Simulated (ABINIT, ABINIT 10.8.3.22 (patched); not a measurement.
# Converging GW for Ca2FeH6 (Fm-3m) in ABINIT

What does each rung of G0W0 on Ca2FeH6 (Fm-3m) cost, and what does it buy?

Method: LDA and many-body steps on it, plane waves, in ABINIT 10.8.3.22 (patched build).

**1. The structure**

It takes space group Fm-3m (No. 225, cubic). Conventional cell: a = 6.992 Å, b = 6.992 Å, c = 6.992 Å, α = 90.00°, β = 90.00°, γ = 90.00°. Ca has 12 H at 2.48 Å nearest. Nearest to Fe lie 6 H at 1.59 Å. Nearest to H lie 1 Fe at 1.59 Å and 4 H at 2.25 Å and 4 Ca at 2.48 Å. Farther neighbours are not listed.

Structure file:

```cif
data_structure
_symmetry_space_group_name_H-M 'Fm-3m'
_symmetry_Int_Tables_number 225
_cell_length_a 6.9922
_cell_length_b 6.9922
_cell_length_c 6.9922
_cell_angle_alpha 90.000
_cell_angle_beta 90.000
_cell_angle_gamma 90.000
_cell_volume 341.85
loop_
_atom_site_label
_atom_site_type_symbol
_atom_site_symmetry_multiplicity
_atom_site_Wyckoff_symbol
_atom_site_fract_x
_atom_site_fract_y
_atom_site_fract_z
_atom_site_occupancy
Ca1 Ca 8 c 0.25000 0.75000 0.75000 1
Fe1 Fe 4 a 0.00000 0.00000 0.00000 1
H1 H 24 e 0.22803 0.00000 0.00000 1
```

The cell and positions are those that the Materials Project relaxed with its own functionals (PBE, PBE+U or r2SCAN), kept fixed.

**2. Empty states on the mesh, 2×2×2 mesh, 173 bands**

This step: ABINIT 10.8.3.22 (patched build); DFT, LDA, plane waves, norm-conserving pseudopotentials.

The sums over transitions need many empty states on a uniform mesh; this step solves for them.

run.abi

```
acell 3*1.0 Angstrom
rprim 
  0.000000000000 3.496077550000 3.496077550000
  3.496077550000 0.000000000000 3.496077550000
  3.496077550000 3.496077550000 0.000000000000
ntypat 3
znucl 20 26 1
natom 9
typat 1 1 2 3 3 3 3 3 3
xred 
  0.250000000000 0.250000000000 0.250000000000
  0.750000000000 0.750000000000 0.750000000000
  0.000000000000 0.000000000000 0.000000000000
  0.771967350000 0.228032650000 0.228032650000
  0.228032650000 0.771967350000 0.771967350000
  0.228032650000 0.771967350000 0.228032650000
  0.771967350000 0.228032650000 0.771967350000
  0.228032650000 0.228032650000 0.771967350000
  0.771967350000 0.771967350000 0.228032650000
pp_dirpath "pseudos"
pseudos "Ca.upf, Fe.upf, H.upf"
ecut 39
ngkpt 2 2 2
nshiftk 1
shiftk 0 0 0
kptopt 1
chksymbreak 0
iscf -2
irdden 1
istwfk *1
nband 173
nbdbuf 14
tolwfr 1e-09
nstep 60
prtvol 0
indata_prefix "in"
outdata_prefix "out"
tmpdata_prefix "tmp"
```

On the command line:

```
$ abinit run.abi > log
```

Numbers of over 12 decimals in the logs are rounded to 6 here.

Output:

```text
.Version 10.8.3.22 of ABINIT. v10.8.2 released Aug 2026.

 Symmetries : space group Fm -3 m (#225); Bravais cF (face-center cubic)
[... echo of the input left out ...]
== DATASET  1 ==================================================================
-   mpi_nproc: 1, omp_nthreads: -1 (-1 if OMP is not activated)

--- !DatasetInfo
iteration_state: {dtset: 1, }
dimensions: {natom: 9, nkpt: 3, mband: 173, nsppol: 1, nspinor: 1, nspden: 1, mpw: 6754, }
cutoff_energies: {ecut:  39.0, pawecutdg:  -1.0, }
[...]
2.60801    2.60801    2.67302    2.67302    2.67302    2.68606    2.68618    2.68618
   2.76278    2.78285    2.78285    2.78285    2.78933    2.83118    2.83118    2.83179
   2.84160    2.84160    2.84382    2.85719    2.85720
 prteigrs : prtvol=0 or 1, do not print more k-points.

== END DATASET(S) ==============================================================
================================================================================

 -outvars: echo values of variables after computation  --------
            nband         173
             nkpt           3
          spgroup         225
 [... the other variables as echoed above ...]

 Calculation completed.
```

Elapsed: 2.1 min, on 1 MPI rank of Arm Neoverse V1, shared host; peak memory 0.13 GiB.

This step gave:

* gap: 1.215 eV
* k of the valence top: 0.5, 0.5, 0
* k of the conduction bottom: 0.5, 0.5, 0
* least direct gap: 1.215 eV
* k points computed: 3
* lowest point of the top converged band, above the valence top: 68.3128 eV

On this mesh the gap is 1.215 eV.

The density comes from a self-consistent run that is not shown.

**3. Screening, 2×2×2 mesh, 38 bands, screening to 62.6 eV**

The RPA dielectric matrix is built and inverted for each q.

This step: RPA screening on LDA, plane waves, norm-conserving pseudopotentials.

Changes to run.abi since step 2:

```diff
@@ -27,10 +27,11 @@
 chksymbreak 0
-iscf -2
-irdden 1
 istwfk *1
-nband 173
-nbdbuf 14
-tolwfr 1e-09
-nstep 60
-prtvol 0
+occopt 1
+irdwfk 1
+optdriver 3
+nband 38
+ecuteps 2.3
+inclvkb 2
+awtr 1
+symchi 1
 indata_prefix "in"
```

On the command line:

```
$ abinit run.abi > log
```

Output:

```text
.Version 10.8.3.22 of ABINIT. v10.8.2 released Aug 2026.

 Symmetries : space group Fm -3 m (#225); Bravais cF (face-center cubic)
[... echo of the input left out ...]
== DATASET  1 ==================================================================
-   mpi_nproc: 1, omp_nthreads: -1 (-1 if OMP is not activated)

--- !DatasetInfo
iteration_state: {dtset: 1, }
dimensions: {natom: 9, nkpt: 3, mband: 38, nsppol: 1, nspinor: 1, nspden: 1, mpw: 6754, }
cutoff_energies: {ecut:  39.0, pawecutdg:  -1.0, }
electrons: {nelect:   4.20000000E+01, charge:   0.00000000E+00, occopt:   1.00000000E+00, tsmear:   1.00000000E-02, }

 SCREENING: Calculation of the susceptibility and dielectric matrices

 Based on a program developped by R.W. Godby, V. Olevano, G. Onida, and L. Reining.
 Incorporated in ABINIT by V. Olevano, G.-M. Rignanese, and M. Torrent.
.Using double precision arithmetic ; gwpc =  8

[... cell and pseudopotentials left out ...]
--------------------------------------------------------------------------------

 ==== K-mesh for the wavefunctions ====
 Number of points in the irreducible wedge :     3
[... list of points left out ...]
 Together with 48 symmetry operations and time-reversal symmetry
 yields     8 points in the full Brillouin Zone.

 ==== Q-mesh for the screening function ====
 Number of points in the irreducible wedge :     3
[... list of points left out ...]
 Together with 48 symmetry operations and time-reversal symmetry
 yields     8 points in the full Brillouin Zone.

 setmesh: FFT mesh size selected  =    36x   36x   36
          total number of points  =        46656

 vcoul_init : cutoff-mode = AUXILIARY_FUNCTION
 q-points for optical limit:   1
     1)      0.000010    0.000020    0.000030

- screening: taking advantage of time-reversal symmetry
- Maximum band index for partially occupied states nbvw = 21
- Remaining bands to be divided among processors   nbcw = 17
- Number of bands treated by each node ~17

 Number of electrons calculated from density =   42.0000; Expected =   42.0000
 average of density, n =  0.072825
 r_s =    1.4855
 omega_plasma =   26.0313 [eV]

 calculating chi0 at frequencies [eV] :
  1    0.000000E+00    0.000000E+00
  2    0.000000E+00    2.603127E+01

--------------------------------------------------------------------------------
  q-point number  1        q = ( 0.000000, 0.000000, 0.000000) [r.l.u.]
--------------------------------------------------------------------------------
[... chi0 elements left out ...]
 For q-point:  0.000010 0.000020 0.000030
  dielectric constant =   4.9787
  dielectric constant without local fields =   5.6908

  Average fulfillment of the sum rule on Im[epsilon] for q-point    1 :     22.00  [%]
[... wings left out ...]
  q-point number  2        q = ( 0.500000, 0.000000, 0.000000) [r.l.u.]
--------------------------------------------------------------------------------
[... chi0 elements left out ...]
  Average fulfillment of the sum rule on Im[epsilon] for q-point    2 :     31.77  [%]

 [... 1 further q-points ...]
```

The job ended after 10 s (1 MPI rank; peak memory 0.27 GiB).

This step gave:

| Quantity | Value |
| --- | --- |
| ε∞ with local fields, on this mesh, along the program's q direction | 4.979 |
| the same without local fields | 5.691 |
| plasma frequency | 26.03 eV |
| plane waves in the screening matrix | 113 |

Local fields lower ε∞ by 13 %. On a Γ-centred mesh this coarse the value itself is usually too large, while a short band sum pulls it down.

**4. 38 bands, 62.6 eV**

The self-energy is evaluated for the states that the input lists, and the levels follow from it, in one-shot runs by the linearised quasiparticle equation.

This step: G0W0 on LDA, plane waves, norm-conserving pseudopotentials.

Changes to run.abi since step 3:

```diff
@@ -30,8 +30,17 @@
 irdwfk 1
-optdriver 3
+optdriver 4
 nband 38
+gwcalctyp 0
+ecutsigx 39
+symsigma 1
+nkptgw 2
+kptgw 
+  0.5000000000 0.5000000000 0.0000000000
+  0.0000000000 0.0000000000 0.0000000000
+bdgw 
+  20 23
+  19 23
 ecuteps 2.3
-inclvkb 2
-awtr 1
-symchi 1
+irdscr 1
+ppmodel 1
 indata_prefix "in"
```

On the command line:

```
$ abinit run.abi > log
```

Output:

```text
.Version 10.8.3.22 of ABINIT. v10.8.2 released Aug 2026.

 Symmetries : space group Fm -3 m (#225); Bravais cF (face-center cubic)
[... echo of the input left out ...]
== DATASET  1 ==================================================================
-   mpi_nproc: 1, omp_nthreads: -1 (-1 if OMP is not activated)

--- !DatasetInfo
iteration_state: {dtset: 1, }
dimensions: {natom: 9, nkpt: 3, mband: 38, nsppol: 1, nspinor: 1, nspden: 1, mpw: 6754, }
cutoff_energies: {ecut:  39.0, pawecutdg:  -1.0, }
electrons: {nelect:   4.20000000E+01, charge:   0.00000000E+00, occopt:   1.00000000E+00, tsmear:   1.00000000E-02, }

 SIGMA: Calculation of the GW corrections

 Based on a program developped by R.W. Godby, V. Olevano, G. Onida, and L. Reining.
 Incorporated in ABINIT by V. Olevano, G.-M. Rignanese, and M. Torrent.
.Using double precision arithmetic ; gwpc =  8

[... cell and pseudopotentials left out ...]
--------------------------------------------------------------------------------

 ==== K-mesh for the wavefunctions ====
 Number of points in the irreducible wedge :     3
[... list of points left out ...]
 Together with 48 symmetry operations and time-reversal symmetry
 yields     8 points in the full Brillouin Zone.

 ==== Q-mesh for screening function ====
 Number of points in the irreducible wedge :     3
[... list of points left out ...]
 Together with 48 symmetry operations and time-reversal symmetry
 yields     8 points in the full Brillouin Zone.

 vcoul_init : cutoff-mode = AUXILIARY_FUNCTION
 q-points for optical limit:   1
     1)      0.000010    0.000020    0.000030
 setmesh: FFT mesh size selected  =    54x   54x   54
          total number of points  =       157464

 Number of electrons calculated from density =   42.0000; Expected =   42.0000
 average of density, n =  0.072825
 r_s =    1.4855
 omega_plasma =   26.0313 [eV]

 === KS Band Gaps ===
  >>>> For spin  1
   Minimum direct gap =   1.2148 [eV], located at k-point      :   0.5000  0.5000  0.0000
   Fundamental gap    =   1.2148 [eV], Top of valence bands at :   0.5000  0.5000  0.0000
                                       Bottom of conduction at :   0.5000  0.5000  0.0000
 SIGMA fundamental parameters:
 PLASMON POLE MODEL  1
 number of plane-waves for SigmaX                 6735
 number of plane-waves for SigmaC and W            113
 number of plane-waves for wavefunctions          6735
 number of bands                                    38
 number of independent spin polarizations            1
 number of spinorial components                      1
 number of k-points in IBZ                           3
 number of q-points in IBZ                           3
 number of symmetry operations                      48
 number of k-points in BZ                            8
 number of q-points in BZ                            8
 number of frequencies for dSigma/dE                 9
 frequency step for dSigma/dE [eV]                0.25
 number of omega for Sigma on real axis              0
 max omega for Sigma on real axis  [eV]           0.00
 zcut for avoiding poles [eV]                     0.10

 EPSILON^-1 parameters (SCR file):
 dimension of the eps^-1 matrix on file            113
 dimension of the eps^-1 matrix used               113
 number of plane-waves for wavefunctions          6735
 number of bands                                    38
 number of q-points in IBZ                           3
 number of frequencies                               2
 number of real frequencies                          1
 number of imag frequencies                          1

 matrix elements of self-energy operator (all in [eV])

 Perturbative Calculation

--- !SelfEnergy_ee
iteration_state: {dtset: 1, }
kpoint     : [   0.500,    0.500,    0.000, ]
spin       : 1
KS_gap     :    1.215
QP_gap     :    2.500
Delta_QP_KS:    1.285
data: !SigmaeeData |
     Band     E0 <VxcDFT>   SigX SigC(E0)      Z dSigC/dE  Sig(E)    E-E0       E
       20   4.782 -24.523 -29.139   5.944   0.712  -0.405 -23.578   0.945   5.727
       21   4.782 -24.523 -29.139   5.944   0.712  -0.405 -23.578   0.945   5.727
       22   5.997 -20.625 -14.561  -3.150   0.765  -0.307 -18.395   2.230   8.227
       23   7.631 -12.800  -6.297  -3.131   0.826  -0.210 -10.014   2.786  10.417

--- !SelfEnergy_ee
iteration_state: {dtset: 1, }
kpoint     : [   0.000,    0.000,    0.000, ]
spin       : 1
KS_gap     :    2.759
QP_gap     :    4.492
Delta_QP_KS:    1.733
data: !SigmaeeData |
     Band     E0 <VxcDFT>   SigX SigC(E0)      Z dSigC/dE  Sig(E)    E-E0       E
       19   4.716 -24.137 -28.835   5.937   0.713  -0.403 -23.254   0.884   5.600
       20   4.716 -24.137 -28.835   5.937   0.713  -0.403 -23.254   0.884   5.600
       21   4.716 -24.137 -28.835   5.937   0.713  -0.403 -23.254   0.884   5.600
       22   7.475 -19.325 -12.293  -3.640   0.771  -0.297 -16.709   2.616  10.091
       23   7.475 -19.325 -12.293  -3.640   0.771  -0.297 -16.709   2.616  10.091

== END DATASET(S) ==============================================================
================================================================================

 -outvars: echo values of variables after computation  --------
           etotal      0.0000000000E+00
            nband          38
             nkpt           3
          spgroup         225
 [... the other variables as echoed above ...]

 Calculation completed.
```

It took 6 s on 1 MPI rank; peak memory 0.32 GiB.

This step gave:

* G0W0 gap on the points computed: 2.5 eV
* starting gap on the mesh: 1.215 eV
* k of the valence top: 0.5, 0.5, 0
* k of the conduction bottom: 0.5, 0.5, 0
* Z at the valence top: 0.712
* Z at the conduction bottom: 0.765
* least direct G0W0 gap on the computed points: 2.5 eV

The gap on the mesh goes from 1.21 eV to 2.50 eV, a correction of +1.29 eV.

**5. Screening, 2×2×2 mesh, 77 bands, screening to 114.3 eV**

This step: RPA screening on LDA, plane waves, norm-conserving pseudopotentials.

Changes to run.abi since step 4:

```diff
@@ -30,17 +30,8 @@
 irdwfk 1
-optdriver 4
-nband 38
-gwcalctyp 0
-ecutsigx 39
-symsigma 1
-nkptgw 2
-kptgw 
-  0.5000000000 0.5000000000 0.0000000000
-  0.0000000000 0.0000000000 0.0000000000
-bdgw 
-  20 23
-  19 23
-ecuteps 2.3
-irdscr 1
-ppmodel 1
+optdriver 3
+nband 77
+ecuteps 4.2
+inclvkb 2
+awtr 1
+symchi 1
 indata_prefix "in"
```

On the command line:

```
$ abinit run.abi > log
```

Output:

```text
.Version 10.8.3.22 of ABINIT. v10.8.2 released Aug 2026.

 Symmetries : space group Fm -3 m (#225); Bravais cF (face-center cubic)
[... echo of the input left out ...]
== DATASET  1 ==================================================================
-   mpi_nproc: 1, omp_nthreads: -1 (-1 if OMP is not activated)

--- !DatasetInfo
iteration_state: {dtset: 1, }
dimensions: {natom: 9, nkpt: 3, mband: 77, nsppol: 1, nspinor: 1, nspden: 1, mpw: 6754, }
cutoff_energies: {ecut:  39.0, pawecutdg:  -1.0, }
electrons: {nelect:   4.20000000E+01, charge:   0.00000000E+00, occopt:   1.00000000E+00, tsmear:   1.00000000E-02, }

 SCREENING: Calculation of the susceptibility and dielectric matrices

 Based on a program developped by R.W. Godby, V. Olevano, G. Onida, and L. Reining.
 Incorporated in ABINIT by V. Olevano, G.-M. Rignanese, and M. Torrent.
.Using double precision arithmetic ; gwpc =  8

[... cell and pseudopotentials left out ...]
--------------------------------------------------------------------------------

 ==== K-mesh for the wavefunctions ====
 Number of points in the irreducible wedge :     3
[... list of points left out ...]
 Together with 48 symmetry operations and time-reversal symmetry
 yields     8 points in the full Brillouin Zone.

 ==== Q-mesh for the screening function ====
 Number of points in the irreducible wedge :     3
[... list of points left out ...]
 Together with 48 symmetry operations and time-reversal symmetry
 yields     8 points in the full Brillouin Zone.

 setmesh: FFT mesh size selected  =    36x   36x   36
          total number of points  =        46656

 vcoul_init : cutoff-mode = AUXILIARY_FUNCTION
 q-points for optical limit:   1
     1)      0.000010    0.000020    0.000030

- screening: taking advantage of time-reversal symmetry
- Maximum band index for partially occupied states nbvw = 21
- Remaining bands to be divided among processors   nbcw = 56
- Number of bands treated by each node ~56

 Number of electrons calculated from density =   42.0000; Expected =   42.0000
 average of density, n =  0.072825
 r_s =    1.4855
 omega_plasma =   26.0313 [eV]

 calculating chi0 at frequencies [eV] :
  1    0.000000E+00    0.000000E+00
  2    0.000000E+00    2.603127E+01

--------------------------------------------------------------------------------
  q-point number  1        q = ( 0.000000, 0.000000, 0.000000) [r.l.u.]
--------------------------------------------------------------------------------
[... chi0 elements left out ...]
 For q-point:  0.000010 0.000020 0.000030
  dielectric constant =   5.0480
  dielectric constant without local fields =   5.9171

  Average fulfillment of the sum rule on Im[epsilon] for q-point    1 :     44.52  [%]
[... wings left out ...]
  q-point number  2        q = ( 0.500000, 0.000000, 0.000000) [r.l.u.]
--------------------------------------------------------------------------------
[... chi0 elements left out ...]
  Average fulfillment of the sum rule on Im[epsilon] for q-point    2 :     51.26  [%]

 [... 1 further q-points ...]
```

It took 27 s on 1 MPI rank; peak memory 0.33 GiB.

This step gave:

```yaml
eps_infinity_with_local_fields_on_this_mesh_along_the_program_s_q_direction: 5.048
the_same_without_local_fields: 5.917
plasma_frequency: 26.03 eV
plane_waves_in_the_screening_matrix: 259
```

(Continued in part 2 of 2.)

[Paths, hosts, dates, memory and timing lines, banners, echoed tables and standing remarks are left out of the program output.]

[Logs are printed without paths, hosts, clocks, repeated set-up lines and the standing remarks that a program may print on its own settings, such as how far it seeks lower states.]

[Runs of the session that timed out or met a known fault of the program may be left out.]

[Hosts, paths, dates, database ids (printed as entryN), source tags and the programs' standing remarks are cut or masked in the printed files.]

[G0W0 gaps are taken among the corrected bands and points alone; a level outside them can change the order at an edge.]

[Where the unnamed code stands beside ABINIT at settings called matched, ABINIT's density can come from a denser mesh and the files from another edition; pairs whose starting gaps differed by over 0.03 eV were left out, so agreement reads better than it is.]
